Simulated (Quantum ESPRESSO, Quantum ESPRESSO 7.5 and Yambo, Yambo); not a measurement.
## Converging GW for PbSe (Clausthalite) in Yambo

What does each rung of G0W0 on PbSe (Clausthalite) buy?

Main program and level: Quantum ESPRESSO 7.5 and Yambo 5.3.0; PBE and many-body steps on it, plane waves.

**1. Set-up**

It takes space group Fm-3m (No. 225, cubic). Conventional cell: a = 6.121 Å, b = 6.121 Å, c = 6.121 Å, α = 90.00°, β = 90.00°, γ = 90.00°. Nearest to Pb lie 6 Se at 3.06 Å. Nearest to Se lie 6 Pb at 3.06 Å. Farther neighbours and most contacts between anions are not listed.

As a file:

```cif
data_structure
_symmetry_space_group_name_H-M 'P 1'
_symmetry_Int_Tables_number 1
_cell_length_a 4.3284
_cell_length_b 4.3284
_cell_length_c 4.3284
_cell_angle_alpha 60.000
_cell_angle_beta 60.000
_cell_angle_gamma 60.000
_cell_volume 57.34
loop_
_atom_site_label
_atom_site_type_symbol
_atom_site_fract_x
_atom_site_fract_y
_atom_site_fract_z
_atom_site_occupancy
Pb1 Pb 0.00000 0.00000 0.00000 1
Se2 Se 0.50000 0.50000 0.50000 1
```

The cell and positions come from the Crystallography Open Database and are kept as given unless a step says otherwise. Spin-orbit coupling is left out unless a step names it.

**2. Empty states on the mesh, 4×4×4 mesh, 383 bands**

This step: Quantum ESPRESSO 7.5; DFT, PBE, plane waves, norm-conserving pseudopotentials.

The sums over transitions need many empty states on a uniform mesh; this step solves for them.

Contents of pw.in:

```
&control
  calculation = 'nscf'
  prefix = 'x'
  outdir = 'o'
  pseudo_dir = 'pseudo'
/
&system
  ibrav = 0
  nat = 2
  ntyp = 2
  ecutwfc = 78.0
  nbnd = 383
  force_symmorphic = .true.
/
&electrons
  conv_thr = 1e-9
  electron_maxstep = 80
  diago_full_acc = .true.
  diago_thr_init = 5e-6
/
ATOMIC_SPECIES
  Pb 207.2 Pb.upf
  Se 78.971 Se.upf
CELL_PARAMETERS angstrom
  -0.0000000000 3.0606500000 3.0606500000
  3.0606500000 -0.0000000000 3.0606500000
  3.0606500000 3.0606500000 -0.0000000000
ATOMIC_POSITIONS crystal
  Pb 0.0000000000 0.0000000000 0.0000000000
  Se 0.5000000000 0.5000000000 0.5000000000
K_POINTS automatic
  4 4 4 0 0 0
```

Launch:

```
$ OMP_NUM_THREADS=1 mpirun -n 4 pw.x -nk 4 -in pw.in > pw.out
```

Output:

```text
Program PWSCF v.7.5 starts

     This program is part of the open-source Quantum ESPRESSO suite
     for quantum simulation of materials; please cite
         "P. Giannozzi et al., J. Phys.:Condens. Matter 21 395502 (2009);
         "P. Giannozzi et al., J. Phys.:Condens. Matter 29 465901 (2017);
         "P. Giannozzi et al., J. Chem. Phys. 152 154105 (2020);
     in publications or presentations arising from this work. More details at

     Atomic positions and unit cell read from directory:
     o/x.save/

     Message from routine setup:
[...]
59.4865  59.7300  60.4103  60.4103  63.1718  63.9199  63.9199  64.0063
     [... 36 further rows ...]
   192.9141 192.9141 193.7723 193.7723 194.6135 194.6135 194.8289 194.8289
   195.0835 195.6265 196.1676 197.3130 199.3699 199.3699 199.9731

          k = 0.3536 0.0000 0.0000 (  4552 PWs)   bands (ev):

     [... further k-points ...]

     highest occupied, lowest unoccupied level (ev):     9.4902    9.7875

     XML data file, pseudopotentials, collected wavefunctions

=------------------------------------------------------------------------------=
   JOB DONE.
=------------------------------------------------------------------------------=
```

It took 50 s on 4 MPI ranks of Arm Neoverse V1, shared host; peak memory 0.84 GiB; 3.3 min of CPU time.

This step gave:

```yaml
gap: 0.2974 eV
k_of_the_valence_top: 0, 0, -0.5
k_of_the_conduction_bottom: 0, 0, -0.5
least_direct_gap: 0.2974 eV
k_points_computed: 8
lowest_point_of_the_top_converged_band_above_the_valence_top: 188.8940 eV
```

On this mesh the gap is 0.297 eV.

The density comes from a self-consistent run that is not shown.

**3. Conversion and set-up**

This step: Yambo 5.3.0; conversion and set-up on PBE, plane waves, norm-conserving pseudopotentials.

The states are converted to the many-body program's format and the q mesh is built.

Launch:

```
$ (cd o/x.save; p2y > p2y.log; mv SAVE ../..); yambo > setup.log
```

Output:

```text
 Yambo, version 5.3.0

 [02] CORE Variables Setup
 =========================

  [02.01] Unit cells
  ==================

  Cell kind             :  FCC
  Atoms in the cell     :  Pb  Se
  number of Pb atoms    :  1
  number of Se atoms    :  1

  List of atomic masses
  Mass of Pb    :  207.2000
  Mass of Se    :  78.97100

  List of atomic coordinates    : [cc]
  Pb1       :  0.000000  0.000000  0.000000  order 1
  Se1       :  5.783790  5.783790  5.783790  order 2

  Alat factors          :  5.783790  5.783790  5.783790 [a.u.]
  Direct lattice volume :  386.9614 [a.u.]
[...]
==========================================

 IBZ Q-points                                      :   8
 BZ  Q-points                                      :   64

 K/Q-points units:
 rlu = crystal or reduced units; cc = cartesian coordinates; iku = interal k-units

 Q [1]          [rlu]:  0.000000  0.000000  0.000000
 Q [2]          [rlu]: -0.51579E-17 -0.51579E-17  0.25000
 Q [3]          [rlu]:  0.10316E-16  0.10316E-16 -0.50000
[...]
Q [7]          [rlu]: -0.18607E-16 -0.50000     -0.50000
 Q [8]          [rlu]:  0.250000 -0.500000 -0.250000

  [03.01] X indexes
  =================

   [03.01.01] Sigma indexes
   ========================

 [06] Game Over & Game summary
```

**4. 61 bands, 74.8 eV**

G0W0 replaces the xc potential by the self-energy, built once from these orbitals. Only a window of levels is corrected, while the sums run over the empty bands that the input names.

This step: G0W0 on PBE, plane waves, norm-conserving pseudopotentials.

Contents of gw1.in:

```
HF_and_locXC
gw0
dyson
ppa
em1d
rim_cut
RandQpts= 1000000
RandGvec= 1 RL
EXXRLvcs= 78 Ry
VXCRLvcs= 312 Ry
Chimod= "HARTREE"
% BndsRnXp
 1 | 61 |
%
NGsBlkXp= 5.5 Ry
% LongDrXp
 1 | 1 | 1 |
%
% GbndRnge
 1 | 61 |
%
DysSolver= "n"
ExtendOut
PPAPntXp= 27.21138 eV
% QPkrange
 3 | 3 | 14 | 17 |
 1 | 1 | 14 | 17 |
%
```

Launch:

```
$ OMP_NUM_THREADS=1 mpirun -n 4 yambo -F gw1.in -J gw1 -C gw1 > gw1.log
```

Output:

```text
 Yambo, version 5.3.0

 [02] CORE Variables Setup
 =========================

  [... cell, symmetries and grids as in the set-up ...]

  [02.05] Energies & Occupations
  ==============================

  [X] === General ===
  [X] Electronic Temperature                        :  0.000000  0.000000 [eV K]
  [X] Bosonic    Temperature                        :  0.000000  0.000000 [eV K]
  [X] Finite Temperature mode                       : no
  [X] El. density                                   :  0.52318E+24 [cm-3]
  [X] Fermi Level                                   :  9.490181 [eV]

  [X] === Gaps and Widths ===
  [X] Conduction Band Min                           :  0.297358 [eV]
  [X] Valence Band Max                              :  0.000000 [eV]
  [X] Filled Bands                                  :  15
  [X] Empty Bands                                   :    16   383
  [X] Direct Gap                                    :  0.297358 [eV]
  [X] Direct Gap localized at k                     :  3
  [X] Indirect Gap                                  :  0.297358 [eV]
  [X] Indirect Gap between kpts                     :  3  3
  [X] Last valence band width                       :  3.228433 [eV]
  [X] 1st conduction band width                     :  4.417936 [eV]

 [03] Transferred momenta grid and indexing
 ==========================================

 IBZ Q-points                                      :   8
 BZ  Q-points                                      :   64

 K/Q-points units:
 rlu = crystal or reduced units; cc = cartesian coordinates; iku = interal k-units

 Q [1]          [rlu]:  0.000000  0.000000  0.000000
 Q [2]          [rlu]: -0.51579E-17 -0.51579E-17  0.25000
 Q [3]          [rlu]:  0.10316E-16  0.10316E-16 -0.50000
 Q [4]          [rlu]:  0.93036E-17  0.25000      0.25000
 Q [5]          [rlu]:  0.22598E-16  0.25000      0.50000
 Q [6]          [rlu]:  0.10316E-16  0.25000     -0.25000
 Q [7]          [rlu]: -0.18607E-16 -0.50000     -0.50000
 Q [8]          [rlu]:  0.250000 -0.500000 -0.250000

 [04] Coloumb potential Random Integration (RIM)
 ===============================================

  [04.01] RIM initialization
  ==========================

  * Diagonal components only detected *

  8 x (sBL volume)        :  0.080128 [a.u.]
  sBZ random points       :  1000000
  Points outside the sBZ  :   7987327
  RL volume               :  0.641021 [a.u.]
  Integrated volume       :  0.642038 [a.u.]

  [04.02] RIM integrals
  =====================

  Gamma point sphere radius             :  0.078201 [a.u.]
  Points outside the sphere             :   799513
  [Int_sBZ(q=0) 1/q^2]*(Vol_sBZ)^(-1/3) =:  7.764325
                                 should be <:  7.795600

  Summary of Coulomb integrals for non-metallic bands |Q|[au] RIM/Bare

  Q [1] 0.100000E-4 0.995988 * Q [2] 0.235200 1.066323
  Q [4] 0.271586 1.065367 * Q [6] 0.384081 1.027419
  Q [5] 0.450374 1.020609 * Q [3] 0.470401 1.018019
  Q [7] 0.543172 1.014680 * Q [8] 0.607285 1.011727

 [05] Dipoles
 ============

  [05.01] Setup: observables and procedures
  =========================================

 [06] Dynamic Dielectric Matrix (PPA)
 ====================================

 [WR./gw1//ndb.pp]---------------------------------------------------------------
  Brillouin Zone Q/K grids (IBZ/BZ)                :    8   64    8   64
  RL vectors                                       :   5577 [WF]
  Coulomb cutoff potential                         : none
  Electronic Temperature                           :  0.000000 [K]
  Bosonic    Temperature                           :  0.000000 [K]
  PPA    diel. fun.  energies                      : Perdew, Burke & Ernzerhof(X)+Perdew, Burke & Ernzerhof(C)
  wavefunctions                                    : Perdew, Burke & Ernzerhof(X)+Perdew, Burke & Ernzerhof(C)
  Global Gauge                                     : length
  X matrix size                                    :  137
  X band range                                     :    1   61
  X e/h energy range                               : -1.000000 -1.000000 [eV]
  X Time ordering                                  : R
  X Hxc Kernel                                     : HARTREE
  X Drude frequency                                :  0.000000  0.000000
  X poles                                          :  100.0000 [o/o]
  RL vectors in the sum                            :   5577
  [r,Vnl] included                                 : yes
  Field direction                                  :  0.577350E-5  0.577350E-5  0.577350E-5
  BZ energy Double Grid                            : no
  BZ energy DbGd points                            : 0
  BZ Q point size factor                           : -1.000000
  X Optical Averaged directions                    : none

 [07] Local Exchange-Correlation + Non-Local Fock
 ================================================

 [VXC] Plane waves :   35845
 [EXS] Plane waves :   4621

 QP @ state[ 1 ] K range:  1  1
 QP @ state[ 1 ] b range:  14  17
 QP @ state[ 2 ] K range:  3  3
 QP @ state[ 2 ] b range:  14  17

 [xc] Functional : Perdew, Burke & Ernzerhof(X)+Perdew, Burke & Ernzerhof(C)
 [xc] LIBXC used to calculate xc functional
  PP Number of Atomic Species                      :  2
  NLCC RL compoments                               :   35845
  PP Number of Atomic Species                      :  2
  NLCC RL compoments                               :   35845

 [xc] E_xc :  -19.08799 [Ha]
      E_xc :  -38.17599 [Ry]

  Local XC kind (lXC) : Perdew, Burke & Ernzerhof(X)+Perdew, Burke & Ernzerhof(C)
  Non-Local XC kind (nlXC) : Hartree-Fock

  Corrections @ K [1] :  [eV]
 <14|nlXC|14> = -16.43774 -0.37849E-18 <14|lXC|14> = -12.86988  0.23602E-16
 <15|nlXC|15> = -16.43782 -0.13833E-16 <15|lXC|15> = -12.86988 -0.18074E-22
 <16|nlXC|16> = -7.696188  0.14896E-17 <16|lXC|16> = -11.27096  0.14141E-22
 <17|nlXC|17> = -7.696511  0.22392E-18 <17|lXC|17> = -11.27096 -0.50010E-22

  Corrections @ K [3] :  [eV]
 <14|nlXC|14> = -16.47740  0.62012E-17 <14|lXC|14> = -13.26468 -0.28323E-15
 <15|nlXC|15> = -15.67750 -0.85438E-17 <15|lXC|15> = -13.74334  0.14659E-15
 <16|nlXC|16> = -7.482055 -0.13689E-17 <16|lXC|16> = -9.980298 -0.14161E-15
 <17|nlXC|17> = -7.550706 -0.30061E-17 <17|lXC|17> = -10.23808 -0.11801E-15

 [08] Dyson equation: Newton solver
 ==================================

  [08.01] G0W0 (W PPA)
  ====================

  [  GW  ] Bands range     :    1   61
  [GW/PPA] G damping       :  0.100000 [eV]

  QP @ state[ 1 ] K range:  1  1
  QP @ state[ 1 ] b range:  14  17
  QP @ state[ 2 ] K range:  3  3
  QP @ state[ 2 ] b range:  14  17

   Sc/G bands                                       :    1   61
   Sc/G damping                                     :  0.100000 ev
   Sc bands terminator                              : no
   Sx RL components                                 :   4621

   QP @ state[ 1 ] K range                          :  1  1
   QP @ state[ 1 ] b range                          :  14  17
   QP @ state[ 2 ] K range                          :  3  3
   QP @ state[ 2 ] b range                          :  14  17
   GF energies kind                                 : Perdew, Burke & Ernzerhof(X)+Perdew, Burke & Ernzerhof(C)
   GF WF`s kind                                     : Perdew, Burke & Ernzerhof(X)+Perdew, Burke & Ernzerhof(C)
   Xs energies kind                                 : Perdew, Burke & Ernzerhof(X)+Perdew, Burke & Ernzerhof(C)
   Xs WF`s kind                                     : Perdew, Burke & Ernzerhof(X)+Perdew, Burke & Ernzerhof(C)

 [11] Game Over & Game summary
```

This step gave:

```yaml
g0w0_gap_on_the_points_computed: 0.5980 eV
starting_gap_on_the_mesh: 0.2974 eV
k_of_the_valence_top: 0, 0, -0.5
k_of_the_conduction_bottom: 0, 0, -0.5
least_direct_g0w0_gap_on_the_computed_points: 0.5980 eV
z_at_the_valence_top: 0.7958
z_at_the_conduction_bottom: 0.8093
```

The gap on the mesh goes from 0.30 eV to 0.60 eV, a correction of +0.30 eV.

(Continued in part 2 of 2.)

[Paths, hosts, dates, memory and timing lines, banners, echoed tables and standing remarks are left out of the program output.]

[Logs are printed without paths, hosts, clocks, repeated set-up lines and the standing remarks that a program may print on its own settings, such as how far it seeks lower states.]

[Runs of the session that timed out or met a known fault of the program may be left out.]

[Hosts, paths, dates, database ids (printed as entryN), source tags and the programs' standing remarks are cut or masked in the printed files.]
